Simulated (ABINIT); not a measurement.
# Aluminum (Fm-3m): phonons and their coupling to the electrons

Aim: phonons of metallic Aluminum (Fm-3m) and how strongly they couple to the electrons.

Method: DFT PBEsol, scalar-relativistic, plane waves, PseudoDojo norm-conserving pseudopotentials, in ABINIT 10.8.3.

### Step 1. Set-up

The structure is cubic, space group Fm-3m (No. 225). Conventional cell: a = 4.050 Å, b = 4.050 Å, c = 4.050 Å, α = 90.00°, β = 90.00°, γ = 90.00°. Nearest to Al lie 12 Al at 2.86 Å.

### Step 2. A first look

A first run with smearing and empty bands tells whether the crystal has a gap, which decides between fixed occupations and smearing later on.

probe.abi

```
# ground state
tolvrs 1.0d-08
prtden 1
prtwf 1

# basis, mesh and filling
ecut 16.0
ngkpt 8 8 8
nshiftk 1
shiftk 0.0 0.0 0.0
istwfk *1
occopt 7
tsmear 0.005
nband 6
nstep 100
diemac 9.0
prtebands 0
prtgsr 0

# cell and atoms
acell 5.411243404 5.411243404 5.411243404
rprim 
    0.0 0.7071067812 0.7071067812
    0.7071067812 0.0 0.7071067812
    0.7071067812 0.7071067812 0.0
ntypat 1
znucl 13
natom 1
typat 1
xred 
    0.0 0.0 0.0
pp_dirpath "./pseudo"
pseudos "Al.upf"
```

On the command line:

```bash
OMP_NUM_THREADS=1 mpirun -n 2 abinit probe.abi > probe.log
```

Numbers of over 12 decimals in the logs are rounded to 6 here.

probe.abo, the main output file:

```text
[banners, grids, parts of the stress and lines that vanish by symmetry left out]
- input  file    -> probe.abi
- output file    -> probe.abo
- root for input  files -> probei
[...]
Symmetries : space group Fm -3 m (#225); Bravais cF (face-center cubic)
[...]
mpw =         360          nfft =        8000          nkpt =          29
[...]
== DATASET  1 ==================================================================
[...]
cutoff_energies: {ecut:  16.0, pawecutdg:  -1.0, }
[...]
ETOT  1  -2.318891    -2.319E+00 4.587E-02 5.761E-01
 ETOT  2  -2.319744    -8.528E-04 1.454E-03 1.688E-02
 ETOT  3  -2.319747    -3.419E-06 6.187E-04 4.670E-05
 ETOT  4  -2.319747    -1.310E-08 9.027E-04 1.255E-07
 ETOT  5  -2.319747    -1.937E-11 1.490E-03 6.555E-10
 At SCF step    5       vres2   =  6.56E-10 < tolvrs=  1.00E-08 =>converged.
[...]
sigma(1 1)=  7.70076470E-05  sigma(3 2)=  0.00000000E+00
  sigma(2 2)=  7.70076470E-05  sigma(3 1)=  0.00000000E+00
  sigma(3 3)=  7.70076470E-05  sigma(2 1)=  0.00000000E+00
[...]
convergence: {deltae: -1.937E-11, res2:  6.555E-10, residm:  1.490E-03, diffor: null, }
etotal    :  -2.31974704E+00
[...]
sigma(1 1)=  7.70076470E-05  sigma(3 2)=  0.00000000E+00
  sigma(2 2)=  7.70076470E-05  sigma(3 1)=  0.00000000E+00
  sigma(3 3)=  7.70076470E-05  sigma(2 1)=  0.00000000E+00
[...]
- sigma(1 1)=  2.26564320E+00  sigma(3 2)=  0.00000000E+00
- sigma(2 2)=  2.26564320E+00  sigma(3 1)=  0.00000000E+00
- sigma(3 3)=  2.26564320E+00  sigma(2 1)=  0.00000000E+00
[...]
fcart     -0.0000000000E+00 -0.0000000000E+00 -0.0000000000E+00
           strten      7.7007646984E-05  7.7007646984E-05  7.7007646984E-05
================================================================================

[key lines of the parts left out:]
pressure_GPa:  -2.2656E+00
```

Wall time 1.8 s (2 MPI ranks of AMD EPYC 7R13 (Zen 3), shared host); 3.3 s of CPU time.

Numbers from this step:

```
volume per atom   : 16.60 Å³
pressure          : -2.266 GPa
gap on the k-mesh : 0 eV
```

No gap opens on this mesh, so smearing is kept; the printed pressure holds the stress of the finite basis too.

### Step 3. Relaxation

The harmonic expansion needs vanishing forces, and a free crystal bears no stress, so cell and atoms are brought to rest. Stress is more sensitive to the basis than forces are: the last 3 Ha under the cutoff are smoothed with ecutsm, and the cutoff is raised above that of the later runs.

relax.abi

```
# relaxation
ionmov 2
optcell 2
dilatmx 1.08
ntime 40
tolmxf 1.0d-05
tolvrs 1.0d-14
prtwf 0
prtden 0
chksymtnons 0

# basis, mesh and filling
ecut 21.0
ecutsm 3.0
ngkpt 12 12 12
nshiftk 1
shiftk 0.0 0.0 0.0
istwfk *1
occopt 7
tsmear 0.01
nband 6
nstep 100
diemac 1000000.0
prtebands 0
prtgsr 0

# cell and atoms
acell 5.411243404 5.411243404 5.411243404
rprim 
    0.0 0.7071067812 0.7071067812
    0.7071067812 0.0 0.7071067812
    0.7071067812 0.7071067812 0.0
ntypat 1
znucl 13
natom 1
typat 1
xred 
    0.0 0.0 0.0
pp_dirpath "./pseudo"
pseudos "Al.upf"
```

On the command line:

```bash
OMP_NUM_THREADS=1 mpirun -n 2 abinit relax.abi > relax.log
```

relax.abo, the main output file:

```text
[banners, grids, parts of the stress and lines that vanish by symmetry left out]
- input  file    -> relax.abi
- output file    -> relax.abo
- root for input  files -> relaxi
[...]
Symmetries : space group Fm -3 m (#225); Bravais cF (face-center cubic)
[...]
mpw =         661          nfft =       19683          nkpt =          72
[...]
== DATASET  1 ==================================================================
[...]
cutoff_energies: {ecut:  21.0, pawecutdg:  -1.0, }
[...]
ETOT  1  -2.319480    -2.319E+00 6.483E-02 1.354E+00
 ETOT  2  -2.320536    -1.056E-03 2.491E-03 6.876E-02
 ETOT  3  -2.320541    -5.506E-06 1.256E-03 1.564E-04
 ETOT  4  -2.320541    -1.539E-08 9.671E-04 7.680E-07
 ETOT  5  -2.320541    -9.224E-11 2.640E-04 6.477E-09
[...]
At SCF step    8       vres2   =  3.90E-17 < tolvrs=  1.00E-14 =>converged.
[...]
sigma(1 1)=  6.85465975E-05  sigma(3 2)=  0.00000000E+00
  sigma(2 2)=  6.85465975E-05  sigma(3 1)=  0.00000000E+00
  sigma(3 3)=  6.85465975E-05  sigma(2 1)=  0.00000000E+00
[...]
convergence: {deltae: -9.326E-15, res2:  3.904E-17, residm:  2.987E-05, diffor: null, }
etotal    :  -2.32054114E+00
[...]
ETOT  1  -2.320583    -2.321E+00 1.329E-05 3.285E-04
[...]
At SCF step    6       vres2   =  2.56E-15 < tolvrs=  1.00E-14 =>converged.
[...]
sigma(1 1)=  5.27274181E-05  sigma(3 2)=  0.00000000E+00
  sigma(2 2)=  5.27274181E-05  sigma(3 1)=  0.00000000E+00
  sigma(3 3)=  5.27274181E-05  sigma(2 1)=  0.00000000E+00
[...]
convergence: {deltae:  2.132E-14, res2:  2.563E-15, residm:  1.202E-06, diffor: null, }
etotal    :  -2.32058300E+00
[...]
ETOT  1  -2.320640    -2.321E+00 3.554E-05 3.431E-03
[...]
At SCF step    7       vres2   =  3.18E-17 < tolvrs=  1.00E-14 =>converged.
[...]
sigma(1 1)= -1.94568791E-06  sigma(3 2)=  0.00000000E+00
  sigma(2 2)= -1.94568791E-06  sigma(3 1)=  0.00000000E+00
  sigma(3 3)= -1.94568791E-06  sigma(2 1)=  0.00000000E+00
[...]
convergence: {deltae: -2.220E-15, res2:  3.179E-17, residm:  2.426E-06, diffor: null, }
etotal    :  -2.32064045E+00
[...]
ETOT  1  -2.320641    -2.321E+00 4.802E-07 4.461E-06
[...]
ETOT  5  -2.320641     2.220E-15 1.620E-07 1.061E-14
 ETOT  6  -2.320641     0.000E+00 8.592E-08 2.701E-17
 At SCF step    6       vres2   =  2.70E-17 < tolvrs=  1.00E-14 =>converged.
[...]
sigma(1 1)=  5.06990315E-08  sigma(3 2)=  0.00000000E+00
  sigma(2 2)=  5.06990315E-08  sigma(3 1)=  0.00000000E+00
  sigma(3 3)=  5.06990315E-08  sigma(2 1)=  0.00000000E+00
[...]
convergence: {deltae:  0.000E+00, res2:  2.701E-17, residm:  8.592E-08, diffor: null, }
etotal    :  -2.32064052E+00
[...]
At Broyd/MD step   4, gradients are converged :
[...]
sigma(1 1)=  5.06990315E-08  sigma(3 2)=  0.00000000E+00
  sigma(2 2)=  5.06990315E-08  sigma(3 1)=  0.00000000E+00
  sigma(3 3)=  5.06990315E-08  sigma(2 1)=  0.00000000E+00
[...]
- sigma(1 1)=  1.49161700E-03  sigma(3 2)=  0.00000000E+00
- sigma(2 2)=  1.49161700E-03  sigma(3 1)=  0.00000000E+00
- sigma(3 3)=  1.49161700E-03  sigma(2 1)=  0.00000000E+00
[...]
fcart     -0.0000000000E+00 -0.0000000000E+00 -0.0000000000E+00
           strten      5.0699031497E-08  5.0699031497E-08  5.0699031497E-08
================================================================================

[key lines of the parts left out:]
pressure_GPa:  -1.4916E-03
Total energy (etotal) [Ha]= -2.32064052210076E+00
```

Run time: 15 s. Hardware: 2 MPI ranks.

Step by step:

| step | energy less that of the first step (eV) | largest force (eV/Å) | volume (Å³) |
| --- | --- | --- | --- |
| 1 | 0.0000 | 0.0000 | 16.60 |
| 2 | -0.0011 | 0.0000 | 16.50 |
| 3 | -0.0027 | 0.0000 | 16.17 |
| 4 | -0.0027 | 0.0000 | 16.18 |

| conventional cell, symmetrised | before | after | change |
| --- | --- | --- | --- |
| a (Å) | 4.050 | 4.015 | -0.8 % |
| b (Å) | 4.050 | 4.015 | -0.8 % |
| c (Å) | 4.050 | 4.015 | -0.8 % |
| volume (Å³/atom) | 16.60 | 16.18 | -2.5 % |

Final coordinates:

```xyz
1
Lattice="0.0000 2.0076 2.0076 2.0076 0.0000 2.0076 2.0076 2.0076 0.0000" Properties=species:S:1:pos:R:3 pbc="T T T"
Al    0.0000    0.0000    0.0000
```

Read from the output:

```yaml
volume_per_atom: 16.18 Å³
pressure: -0.001492 GPa
```

The volume changes by -2.5 % in this run and stands -2.5 % from the first cell.

### Step 4. Self-consistent run for the response

First-order wavefunctions inherit every error of the ground state, hence the very tight tolvrs. Smearing stays on, as the first look found no gap above 0.3 eV.

gs.abi

```
# ground state
tolvrs 1.0d-16
prtden 1
prtwf 1

# basis, mesh and filling
ecut 16.0
ngkpt 12 12 12
nshiftk 1
shiftk 0.0 0.0 0.0
istwfk *1
occopt 7
tsmear 0.01
nband 6
nstep 100
diemac 1000000.0
prtebands 0
prtgsr 0

# cell and atoms
acell 5.365256007 5.365256007 5.365256007
rprim 
    0.0 0.7071067812 0.7071067812
    0.7071067812 0.0 0.7071067812
    0.7071067812 0.7071067812 0.0
ntypat 1
znucl 13
natom 1
typat 1
xred 
    0.0 0.0 0.0
pp_dirpath "./pseudo"
pseudos "Al.upf"
```

On the command line:

```bash
OMP_NUM_THREADS=1 mpirun -n 2 abinit gs.abi > gs.log
```

gs.abo, the main output file:

```text
[banners, grids, parts of the stress and lines that vanish by symmetry left out]
- input  file    -> gs.abi
- output file    -> gs.abo
- root for input  files -> gsi
[...]
Symmetries : space group Fm -3 m (#225); Bravais cF (face-center cubic)
[...]
mpw =         347          nfft =        8000          nkpt =          72
[...]
== DATASET  1 ==================================================================
[...]
cutoff_energies: {ecut:  16.0, pawecutdg:  -1.0, }
[...]
ETOT  1  -2.319439    -2.319E+00 6.199E-02 5.890E-01
 ETOT  2  -2.320498    -1.059E-03 2.758E-03 2.309E-02
 ETOT  3  -2.320502    -4.465E-06 8.887E-04 9.014E-05
 ETOT  4  -2.320502    -2.482E-08 3.225E-04 3.067E-07
 ETOT  5  -2.320502    -5.303E-11 1.653E-04 2.313E-09
 ETOT  6  -2.320502    -6.075E-13 6.548E-05 4.070E-12
 ETOT  7  -2.320502    -1.332E-14 3.596E-05 1.250E-14
 ETOT  8  -2.320502     0.000E+00 3.235E-05 2.011E-17
 At SCF step    8       vres2   =  2.01E-17 < tolvrs=  1.00E-16 =>converged.
[...]
sigma(1 1)=  7.78567709E-06  sigma(3 2)=  0.00000000E+00
  sigma(2 2)=  7.78567709E-06  sigma(3 1)=  0.00000000E+00
  sigma(3 3)=  7.78567709E-06  sigma(2 1)=  0.00000000E+00
[...]
convergence: {deltae:  0.000E+00, res2:  2.011E-17, residm:  3.235E-05, diffor: null, }
etotal    :  -2.32050243E+00
[...]
sigma(1 1)=  7.78567709E-06  sigma(3 2)=  0.00000000E+00
  sigma(2 2)=  7.78567709E-06  sigma(3 1)=  0.00000000E+00
  sigma(3 3)=  7.78567709E-06  sigma(2 1)=  0.00000000E+00
[...]
- sigma(1 1)=  2.29062528E-01  sigma(3 2)=  0.00000000E+00
- sigma(2 2)=  2.29062528E-01  sigma(3 1)=  0.00000000E+00
- sigma(3 3)=  2.29062528E-01  sigma(2 1)=  0.00000000E+00
[...]
fcart     -0.0000000000E+00 -0.0000000000E+00 -0.0000000000E+00
           strten      7.7856770933E-06  7.7856770933E-06  7.7856770933E-06
================================================================================

[key lines of the parts left out:]
pressure_GPa:  -2.2906E-01
```

Run time: 2.9 s. Hardware: 2 MPI ranks.

Numbers from this step:

| Quantity | Value |
| --- | --- |
| pressure | -0.2291 GPa |

The cell stands at -0.23 GPa: the relaxation ran with a smoothed and higher cutoff, and the difference is a stress of the finite basis.

(Continued in part 2 of 5.)

[Host names and launcher messages were left out of these logs when they were recorded.]

[Logs are printed without paths, hosts, clocks, repeated set-up lines and the standing remarks that a program may print on its own settings, such as how far it seeks lower states.]

[Hosts, paths, dates, database ids (printed as entryN), source tags and the programs' standing remarks are cut or masked in the printed files.]
